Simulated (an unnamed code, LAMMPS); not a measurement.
# A ladder of settings on Li+ BF4- in dimethyl sulfoxide at 330 K (96 atoms)

One fixed geometry of Li+ BF4- in dimethyl sulfoxide at 330 K (96 atoms) is solved on a ladder of settings. A setting counts as converged where the r.m.s. difference of forces stays under 1 % of the r.m.s. force.

Program: the unnamed code. Level of theory: Kohn-Sham DFT, PBE+D4, PAW (set soft_2), plane waves. Results are calculated unless marked as measured.

## Step 1: Starting point

The cell holds 96 atoms: 18 C, 9 S, 9 O, 54 H, 1 B, 4 F and 1 Li. Its edges and angles: a = 10.470 Å, b = 10.470 Å, c = 10.470 Å, α = 90.0°, β = 90.0°, γ = 90.0°. 9 dimethyl sulfoxide, 1 Li+, 1 BF4- placed at random, at 1.15 g/cm³; overlaps pushed apart, then 10 ps at 550 K with stiff harmonic cages for PF6 and BF4 with UFF radii; Joung-Cheatham ions (J. Phys. Chem. B 112, 9020 (2008)); MMFF94 bonds, angles, torsions, charges and radii (Halgren, J. Comput. Chem. 17, 490 (1996)) in harmonic and 12-6 forms; charges of ions scaled by 0.8. Snapshot after 30 ps at 330 K and fixed volume.

Limits known from the start: The network of contacts between molecules at the start is that of the classical potential that made the cell, and needn't be the one that DFT or experiment would give. The density was typed from a rule of thumb and may lie off the real one at this temperature. The Brillouin zone is sampled at Γ only, in a cell whose shortest periodic width is 10 Å.

## Step 2: The classical run that made the cell

A classical potential supplies the starting structure, since it reaches far longer times than DFT.

This step: classical MD, stiff harmonic cages for PF6 and BF4 with UFF radii; Joung-Cheatham ions (J. Phys. Chem. B 112, 9020 (2008)); MMFF94 bonds, angles, torsions, charges and radii (Halgren, J. Comput. Chem. 17, 490 (1996)) in harmonic and 12-6 forms; charges of ions scaled by 0.8 (LAMMPS 22 Jul 2025 - Update 4).

in.lmp

```
# Li+ BF4- in dimethyl sulfoxide
units real
atom_style full
boundary p p p
bond_style harmonic
angle_style harmonic
dihedral_style opls
improper_style harmonic
special_bonds lj 0 0 0.5 coul 0 0 0.75
read_data data.lmp
neigh_modify delay 0 every 1 check yes one 4000
comm_modify cutoff 12.0
timestep 0.5
thermo_style custom step time temp pe press density
thermo_modify norm yes
# push overlapping molecules apart
pair_style soft 2.6
pair_coeff * * 0.0
variable a equal ramp(1,60)
fix ad all adapt 1 pair soft a * * v_a
velocity all create 550 120768 mom yes dist gaussian
fix lim all nve/limit 0.03
fix lan all langevin 550 550 50 120769 zero yes
thermo 1000
run 3000 post no
unfix ad
pair_style lj/cut/coul/long 9.0
pair_modify mix arithmetic tail yes
pair_coeff 1 1 0.0678 3.3680   # C
pair_coeff 2 2 0.2681 3.6400   # S
pair_coeff 3 3 0.0763 2.9870   # O
pair_coeff 4 4 0.0216 2.5400   # H
pair_coeff 5 5 0.1800 3.6375   # B
pair_coeff 6 6 0.0500 2.9970   # F
# [... 19 lines left out ...]
compute msd all msd com yes
thermo 7500
fix md all nvt temp 330 330 100
run 30000 post no
print "== T330: mean square displacement over the hold $(c_msd[4]:%.2f) A^2"
unfix md
uncompute msd
write_dump all custom T330.dump id type xs ys zs modify sort id
```

Command:

```sh
lmp -in in.lmp -log none -nocite
```

Numbers of over 12 decimals in the logs are rounded to 6 here.

The log of the run:

```text
LAMMPS (22 Jul 2025 - Update 4)
Reading data file ...
  orthogonal box = (0 0 0) to (10.46989 10.46989 10.46989)
  96 atoms
  orthogonal box = (0 0 0) to (10.46989 10.46989 10.46989)
  91 bonds
  135 angles
  108 dihedrals
WARNING: Bond/angle/dihedral extent > half of periodic box length
   Step          Time           Temp          PotEng         Press         Density
         0   0              550            0.28009816     9921.5361      1.1529993
      1000   500            515.11559      1.5644971      16346.587      1.1529993
      2000   1000           566.8999       1.6509286      16759.336      1.1529993
[... 45 lines left out ...]
WARNING: Bond/angle/dihedral extent > half of periodic box length
   Step          Time           Temp          PotEng         Press         Density
[... 2 lines left out ...]
     30000   29000          301.08061     -1.5543        -6212.3629      1.1529993
     37500   36500          313.07688     -1.7562816     -22.201826      1.1529993
     45000   44000          316.26164     -1.5956851      8455.3367      1.1529993
     47000   46000          342.26333     -1.6179779     -9072.5492      1.1529993
WARNING: Bond/angle/dihedral extent > half of periodic box length
== T330: mean square displacement over the hold 12.11 A^2
```

The input also reads data.lmp (atoms, bonds and types; not printed here).

## Step 3: Plane-wave single point

This run is the reference for what follows, at a cutoff of 420 eV.

input.yaml

```yaml
crystal:
  lattice:
    - [10.46989, 0.0, 0.0]
    - [0.0, 10.46989, 0.0]
    - [0.0, 0.0, 10.46989]
  atoms:
    - { symbol: C, position: [0.53517, 0.32205, 0.284] }
    - { symbol: S, position: [0.40634, 0.19574, 0.25342] }
    - { symbol: C, position: [0.27838, 0.30802, 0.26467] }
    - { symbol: O, position: [0.40323, 0.11298, 0.37333] }
    - { symbol: H, position: [0.55602, 0.37129, 0.19785] }
    - { symbol: H, position: [0.62041, 0.27118, 0.30494] }
    - { symbol: H, position: [0.50284, 0.38415, 0.35957] }
    - { symbol: H, position: [0.30319, 0.37874, 0.18941] }
    - { symbol: H, position: [0.18621, 0.2641, 0.27032] }
    - { symbol: H, position: [0.2914, 0.35813, 0.35468] }
    - { symbol: C, position: [0.51459, 0.51025, 0.83855] }
    - { symbol: S, position: [0.5821, 0.55217, 0.0013] }
    - { symbol: C, position: [0.43333, 0.61604, 0.06804] }
    - { symbol: O, position: [0.67094, 0.6621, 0.97809] }
    - { symbol: H, position: [0.42622, 0.46459, 0.84882] }
    - { symbol: H, position: [0.5776, 0.4333, 0.80277] }
    - { symbol: H, position: [0.51449, 0.60329, 0.78902] }
    - { symbol: H, position: [0.41516, 0.70518, 0.02137] }
    - { symbol: H, position: [0.36514, 0.53953, 0.05662] }
    - { symbol: H, position: [0.45113, 0.63032, 0.17254] }
    - { symbol: C, position: [0.04196, 0.02279, 0.22429] }
    - { symbol: S, position: [0.99417, 0.93272, 0.08579] }
    - { symbol: C, position: [0.14933, 0.84173, 0.07927] }
    - { symbol: O, position: [0.98421, 0.01913, 0.97043] }
    - { symbol: H, position: [0.95411, 0.05496, 0.27626] }
    - { symbol: H, position: [0.08679, 0.11266, 0.18778] }
    - { symbol: H, position: [0.09298, 0.9659, 0.29243] }
    - { symbol: H, position: [0.1604, 0.77192, 0.99893] }
    - { symbol: H, position: [0.21477, 0.92374, 0.06975] }
    - { symbol: H, position: [0.15602, 0.79547, 0.17251] }
    - { symbol: C, position: [0.90145, 0.54985, 0.83246] }
    - { symbol: S, position: [0.88595, 0.40046, 0.92603] }
    - { symbol: C, position: [0.05292, 0.4009, 0.97043] }
    - { symbol: O, position: [0.8556, 0.29048, 0.8377] }
    - { symbol: H, position: [0.9187, 0.62942, 0.89413] }
    - { symbol: H, position: [0.80783, 0.55799, 0.77388] }
    - { symbol: H, position: [0.97424, 0.54659, 0.75774] }
    - { symbol: H, position: [0.10529, 0.40036, 0.88044] }
    - { symbol: H, position: [0.06217, 0.48434, 0.03242] }
    - { symbol: H, position: [0.07268, 0.32006, 0.03548] }
    - { symbol: C, position: [0.77328, 0.7747, 0.47386] }
    - { symbol: S, position: [0.76372, 0.59637, 0.47271] }
    - { symbol: C, position: [0.7149, 0.60278, 0.30498] }
    - { symbol: O, position: [0.65004, 0.5551, 0.55187] }
    - { symbol: H, position: [0.86251, 0.79449, 0.41684] }
    - { symbol: H, position: [0.78638, 0.81255, 0.56936] }
    - { symbol: H, position: [0.68772, 0.81518, 0.43059] }
    - { symbol: H, position: [0.73531, 0.69638, 0.2621] }
    - { symbol: H, position: [0.76616, 0.52411, 0.26758] }
    - { symbol: H, position: [0.61432, 0.57919, 0.30416] }
    - { symbol: C, position: [0.34974, 0.22832, 0.65454] }
    - { symbol: S, position: [0.1802, 0.19028, 0.67096] }
    - { symbol: C, position: [0.1174, 0.34491, 0.62799] }
    - { symbol: O, position: [0.16566, 0.16679, 0.81315] }
    - { symbol: H, position: [0.37919, 0.2896, 0.73448] }
    - { symbol: H, position: [0.36307, 0.25945, 0.55621] }
    - { symbol: H, position: [0.41043, 0.14105, 0.66177] }
    - { symbol: H, position: [0.17077, 0.42125, 0.67124] }
    - { symbol: H, position: [0.1372, 0.3579, 0.52285] }
    - { symbol: H, position: [0.02168, 0.35424, 0.66884] }
    - { symbol: C, position: [0.80798, 0.28763, 0.52909] }
    - { symbol: S, position: [0.81616, 0.11019, 0.56496] }
    - { symbol: C, position: [0.66557, 0.10616, 0.63842] }
    - { symbol: O, position: [0.92066, 0.07808, 0.66125] }
    - { symbol: H, position: [0.73478, 0.31416, 0.46018] }
    - { symbol: H, position: [0.89547, 0.3241, 0.48414] }
    - { symbol: H, position: [0.79786, 0.35003, 0.60849] }
    - { symbol: H, position: [0.60535, 0.1589, 0.57381] }
    - { symbol: H, position: [0.6235, 0.0132, 0.66411] }
    - { symbol: H, position: [0.67489, 0.15663, 0.72649] }
    - { symbol: C, position: [0.50813, 0.00529, 0.93721] }
    - { symbol: S, position: [0.65536, 0.058, 0.01643] }
    - { symbol: C, position: [0.6301, 0.96941, 0.16132] }
    - { symbol: O, position: [0.64262, 0.20064, 0.04581] }
    - { symbol: H, position: [0.51701, 0.00911, 0.82757] }
    - { symbol: H, position: [0.42518, 0.04668, 0.97706] }
    - { symbol: H, position: [0.49902, 0.90252, 0.95935] }
    - { symbol: H, position: [0.71472, 0.98085, 0.21956] }
    [... 12 atom lines left out ...]
    - { symbol: B, position: [0.05874, 0.55079, 0.27814] }
    - { symbol: F, position: [0.9664, 0.61995, 0.20249] }
    - { symbol: F, position: [0.00069, 0.42957, 0.31113] }
    - { symbol: F, position: [0.0516, 0.62826, 0.39398] }
    - { symbol: F, position: [0.17892, 0.56743, 0.22465] }
    - { symbol: Li, position: [0.97449, 0.15096, 0.83533] }
kpoints:
  mp_grid: { grid: [1, 1, 1] }
hamiltonian:
  xc: pbe
  dispersion: d4
scf:
  occupations: { method: fixed }
output:
  forces: true
  stress: true
  populations: true
  dos:
    method: { smearing: { sigma: 0.15 } }
    de: 0.1
    projected: { site_lists: { B: [B], C: [C], F: [F], H: [H], Li: [Li] } }
  eigenvalues: true
  write_density: true
  write_potential: true
  volumetric_format: npy
```

Command:

```sh
dft run input.yaml --threads 4 --pin off --max-ram 8192MiB --backend cpu --events-out ev --progress --plain --runs-dir out
```

The log of the run:

```text
Engine: dft, aarch64-unknown-linux-gnu
Pseudopotentials: kind: paw
Pseudopotential: C, paw, valence charge 4, recommended cutoff 420 eV (normal), C.paw
Pseudopotential: S, paw, valence charge 6, recommended cutoff 420 eV (normal), S.paw
Pseudopotential: O, paw, valence charge 6, recommended cutoff 420 eV (normal), O.paw
Pseudopotential: H, paw, valence charge 1, recommended cutoff 420 eV (normal), H.paw
Pseudopotential: B, paw, valence charge 3, recommended cutoff 420 eV (normal), B.paw
Pseudopotential: F, paw, valence charge 7, recommended cutoff 420 eV (normal), F.paw
Pseudopotential: Li, paw, valence charge 3, recommended cutoff 420 eV (normal), Li.paw
[... 5 lines on functional and potentials left out ...]
Crystal: 96 atoms, lattice volume = 1147.695 Å³
Basis set: ecut = 420 eV, 22575 PW (Γ), exchange–correlation on 144×144×144 points (8 copies of the dense FFT grid, shifted against one another)
Bands: 230, of which v1, the nominal top of the filled ones, is band 134 counted from 1 (133 counted from 0)
Symmetry: 1 space group operations
Space group: P1 (ITA 1), of the structure as read, at distance tolerance 1.0e-4 Å
k-points: 1
[... 15 lines on functional and potentials left out ...]
Initial density: superposition of atomic densities (neutral atoms: chi_scale 0, normalization atom), corrected by the library's trained network
Initial wavefunctions: pseudopotential atomic-orbital guess
Functional: x = pbe(κ = 0.804, μ = 0.219515), c = pbe(β = 0.066725)
SCF iter   1: F=—  HF=-22203.154056 eV  |F-HF|=—  |Δ(HF+E_count)|=         —  Δρ=7.22e-3  dr2=8.40e-1  ethr=1.77e-3  ⟨swp⟩=5.0  Hψ=840  notcnv=0  defer=94
preconditioner: auto → Resta (q_TF=auto, 2.141 Å⁻¹)  ε∞=2.6  [insulator: Δε(μ)=4.346 eV  Ē_g=13.469 eV  n_scr=178 (ndim 8)  ℏωp=17.0 eV  f_vac=0.227  ε∞_Penn≈2.6]
SCF iter   2: F=—  HF=-22202.985940 eV  |F-HF|=—  |Δ(HF+E_count)|=   1.68e-1  Δρ=4.55e-3  dr2=1.65e-1  ethr=3.13e-4  ⟨swp⟩=2.0  Hψ=389  notcnv=0  defer=94
SCF iter   3: F=—  HF=-22202.962929 eV  |F-HF|=—  |Δ(HF+E_count)|=   2.30e-2  Δρ=1.58e-3  dr2=3.95e-2  ethr=6.15e-5  ⟨swp⟩=2.0  Hψ=270  notcnv=0  defer=94
SCF iter   4: F=—  HF=-22202.961872 eV  |F-HF|=—  |Δ(HF+E_count)|=   1.06e-3  Δρ=6.34e-4  dr2=7.12e-3  ethr=1.47e-5  ⟨swp⟩=3.0  Hψ=189  notcnv=0  defer=94
SCF iter   5: F=—  HF=-22202.961492 eV  |F-HF|=—  |Δ(HF+E_count)|=   3.80e-4  Δρ=2.74e-4  dr2=1.04e-3  ethr=2.66e-6  ⟨swp⟩=2.0  Hψ=263  notcnv=0  defer=94
SCF iter   6: F=—  HF=-22202.961393 eV  |F-HF|=—  |Δ(HF+E_count)|=   9.88e-5  Δρ=9.39e-5  dr2=1.11e-4  ethr=3.89e-7  ⟨swp⟩=2.0  Hψ=395  notcnv=0  defer=94
SCF iter   7: F=—  HF=-22202.961404 eV  |F-HF|=—  |Δ(HF+E_count)|=   1.03e-5  Δρ=3.75e-5  dr2=1.82e-5  ethr=4.14e-8  ⟨swp⟩=2.0  Hψ=267  notcnv=0  defer=92
SCF iter   8: F=—  HF=-22202.962440 eV  |F-HF|=—  |Δ(HF+E_count)|=   1.04e-3  Δρ=1.30e-5  dr2=1.92e-6  ethr=6.79e-9  ⟨swp⟩=2.0  Hψ=273  notcnv=0  defer=91
SCF iter   9: F=—  HF=-22202.962440 eV  |F-HF|=—  |Δ(HF+E_count)|=   2.27e-7  Δρ=7.55e-6  dr2=5.80e-7  ethr=7.16e-10  ⟨swp⟩=2.0  Hψ=271  notcnv=0  defer=91
SCF iter  10: F=-22202.962440 eV  HF=-22202.962440 eV  |F-HF|=1.55e-8  |Δ(HF+E_count)|=   2.83e-8  Δρ=2.14e-6  dr2=5.63e-8  ethr=3.73e-11  ⟨swp⟩=21.0  Hψ=2402  notcnv=0
SCF 1 converged in 10 iterations: F = -22202.962440 eV  dr2 = 5.63e-8
  greatest PAW one-centre occupation: 1.000 electrons in one spin orbital (limit 2), on the Li atom at site 95 (counted from 0), in its partial waves of l = 0
WARN: The input density's exchange-correlation potential varies sharply where the density is thin. Do not read a vacuum level from v_tot or v_xc, or from such a field of the output density. On a cell that repeats whose density bears no net charge and no dipole along the vacuum's axis use v_es (v_loc + v_h of the components); [...]
SCF converged after 10 iterations
Free energy (F): -22202.962440 eV
Harris-Foulkes:  -22202.962440 eV  (|F-HF|=1.55e-8)
Internal energy: -22202.962440 eV  (E = F + TS)
E sigma→0 (E₀):  -22202.962440 eV
Fermi energy:    -0.062384 eV
--- Per-component energies (eV) ---
  E_band       = -2097.453534
  E_kinetic    = 5838.384438
  E_local      = -18984.783509  (includes V_loc(G=0)·N_el)
  E_nonlocal   = 1540.490638
  E_hartree    = 7053.541074
  E_xc         = -3249.087852
  E_vxc        = -3788.902100  (∫ρ·V_xc dr)
  E_paw        = -9547.757152  (= ΣΔE_a)
  E_vpaw       = -809.682930  (= ΣTr[D̂ρ^β])
  E_aug_tail   = -0.043467  (compensation charges beyond the density's cutoff)
  E_ewald      = -4848.707747
  E_disp       = -4.998864  (pairwise vdW)
  E_smearing   = -0.000000  (= −TS)
  E_closure    = -0.000000  (closes the sum)
  Σ components = -22202.962440   (vs F -22202.962440, Δ=0.00e0)
--- Forces (eV/Å), atoms counted from 1 ---
  atom   1  C     -1.49333067    -1.10131280    -0.21179256
  atom   2  S      1.08916545     0.17499858     0.85901397
  atom   3  C      1.34583573     0.92507846     0.17044000
  atom   4  O     -0.03753316     0.19772247    -0.40427204
  atom   5  H     -0.05667164     0.65104119    -1.11702815
  atom   6  H      0.76234644    -0.73395133     0.45480732
  atom   7  H     -0.10869362     0.21967650     0.50503862
  atom   8  H     -0.92978587    -0.40775587     0.11792723
  atom   9  H     -0.68110559    -0.26022102    -0.67532516
  atom  10  H      0.04104957     0.25471580     0.35748867
  atom  11  C      2.11297316     0.28785855     0.95793406
  atom  12  S     -0.54413097    -0.48169722    -0.61656935
  atom  13  C      1.39303885    -0.59701989     1.18257315
  atom  14  O      0.07032674     0.39209296     0.11097045
[...]
atom  95  F      0.00605057    -1.10925675     0.03702557
  atom  96  Li    -0.06967366    -0.61383483     0.09050803
  max |Σ_I F_I| component: 9.18e-5 eV/Å
--- Stress (GPa, compression-positive) ---
        0.517930       0.266573      -0.317678
        0.266571      -0.766374       0.787957
       -0.317679       0.787956       0.292968
  P = ⅓ Tr σ = 0.0148 GPa (0.148 kbar)
--- Band table (eV) ---
  k-point 0: bands = ["-43.7169", "-24.2949", "-23.3555", "-22.5761", [... 214 levels ...], "9.7748", "9.9020", "9.9302", "9.9618", "10.0577", "10.0796", "10.1605", "10.2299", "10.2607", "10.4493", "10.4973", "10.5295"]
--- Löwdin populations: 96 sites ---
  site symbol       q [e]
     0      C      4.5862
     1      S      4.8512
     2      C      4.5747
[...]
95     Li      2.2797
  spilling = 0.016625 (of n_electrons = 268.000000)
```

The job ended after 11 s (4 threads of Arm Neoverse V2, shared host; peak memory 1.2 GiB).

The program notes that the exchange-correlation potential is rough where the density is thin.

Numbers from this run:

```yaml
free_energy: -22202.9624 eV
free_energy_per_atom: -231.2809 eV/atom
scf_cycles: 10
pressure: 0.01484 GPa
r_m_s_force_component: 0.7219 eV/Å
longest_force: 3.692 eV/Å
fermi_energy: -0.06238 eV
spacing_of_highest_filled_and_lowest_empty_level: 4.022 eV
spilling_of_the_projection: 0.01663
```

The r.m.s. force component of 0.72 eV/Å and the pressure of 0.015 GPa set the scale for the differences below.

## Step 4: Cutoff 350 eV

A lower cutoff means fewer plane waves; the question is what that does to the forces. It goes from 420 to 350 eV.

input.yaml, the sections that differ from step 3:

```yaml
output:
  forces: true
  stress: true
  populations: intrinsic
  dos:
    method: { smearing: { sigma: 0.08 } }
    de: 0.1
    projected: { site_lists: { B: [B], C: [C], F: [F], H: [H], Li: [Li] } }
  eigenvalues: true
basis:
  ecutwfc: "350 eV"
# crystal, kpoints, hamiltonian, scf: as in step 3
```

The log of the run:

```text
Warning: basis.ecutwfc = 350 eV is below the records' recommended 420 eV, and the density's cutoff is lower with it unless basis.ecutrho_ratio is high enough to keep the records' density cutoff: compare with a run at a higher cutoff
[...]
Crystal: 96 atoms, lattice volume = 1147.695 Å³
Basis set: ecut = 350 eV, 17071 PW (Γ), exchange–correlation on 128×128×128 points (8 copies of the dense FFT grid, shifted against one another)
Bands: 230, of which v1, the nominal top of the filled ones, is band 134 counted from 1 (133 counted from 0)
Symmetry: 1 space group operations
[...]
k-points: 1
[...]
SCF iter   1: F=—  HF=-22200.792670 eV  |F-HF|=—  |Δ(HF+E_count)|=         —  Δρ=7.48e-3  dr2=8.06e-1  ethr=1.77e-3  ⟨swp⟩=4.0  Hψ=839  notcnv=0  defer=94
[...]
SCF iter   9: F=—  HF=-22200.628141 eV  |F-HF|=—  |Δ(HF+E_count)|=   5.08e-7  Δρ=7.00e-6  dr2=5.05e-7  ethr=6.85e-10  ⟨swp⟩=2.0  Hψ=272  notcnv=0  defer=92
SCF iter  10: F=-22200.628141 eV  HF=-22200.628141 eV  |F-HF|=2.17e-8  |Δ(HF+E_count)|=   6.87e-8  Δρ=2.51e-6  dr2=7.22e-8  ethr=3.73e-11  ⟨swp⟩=15.0  Hψ=1691  notcnv=0
SCF 1 converged in 10 iterations: F = -22200.628141 eV  dr2 = 7.22e-8
[...]
SCF converged after 10 iterations
Free energy (F): -22200.628141 eV
[...]
Internal energy: -22200.628141 eV  (E = F + TS)
E sigma→0 (E₀):  -22200.628141 eV
Fermi energy:    -0.060442 eV
[...]
Σ components = -22200.628141   (vs F -22200.628141, Δ=0.00e0)
--- Forces (eV/Å), atoms counted from 1 ---
  atom   1  C     -1.50349372    -1.11216834    -0.21355252
  atom   2  S      1.08259850     0.17294899     0.86056952
  atom   3  C      1.35934023     0.89533934     0.15927406
  atom   4  O     -0.04133219     0.19201186    -0.40263248
[...]
atom  96  Li    -0.07150451    -0.61368060     0.09191786
  max |Σ_I F_I| component: 1.44e-4 eV/Å
--- Stress (GPa, compression-positive) ---
        0.623347       0.269327      -0.319584
        0.269326      -0.650647       0.782197
       -0.319585       0.782196       0.419425
  P = ⅓ Tr σ = 0.1307 GPa (1.307 kbar)
--- Band table (eV) ---
[...]
--- intrinsic populations: 96 sites ---
  site symbol       q [e]
     0      C      4.6761
     1      S      4.8998
     2      C      4.6641
[...]
95     Li      2.2834
  spilling = -0.000000 (of n_electrons = 268.000000)
```

Elapsed: 8.2 s, on 4 threads; peak memory 0.97 GiB; 31 s of CPU time.

The program notes that the cutoff lies under the one recommended for these potentials.

Forces differ from the reference by 19 meV/Å r.m.s., 2.6 % of their size, over a tolerance of 1 %; the energy by +24 meV/atom and the pressure by +0.12 GPa.

[end of part 1 of 3]

[Logs are printed without paths, hosts, clocks, repeated set-up lines and the standing remarks that a program may print on its own settings, such as how far it seeks lower states.]

[Hosts, paths, dates, database ids (printed as entryN), source tags and the programs' standing remarks are cut or masked in the printed files.]

[The MMFF94 radii named for the starting cell were scaled by 0.96; in molecules described by MMFF94, hydrogen bound to N, O or S took a small fixed 12-6 site in their place.]
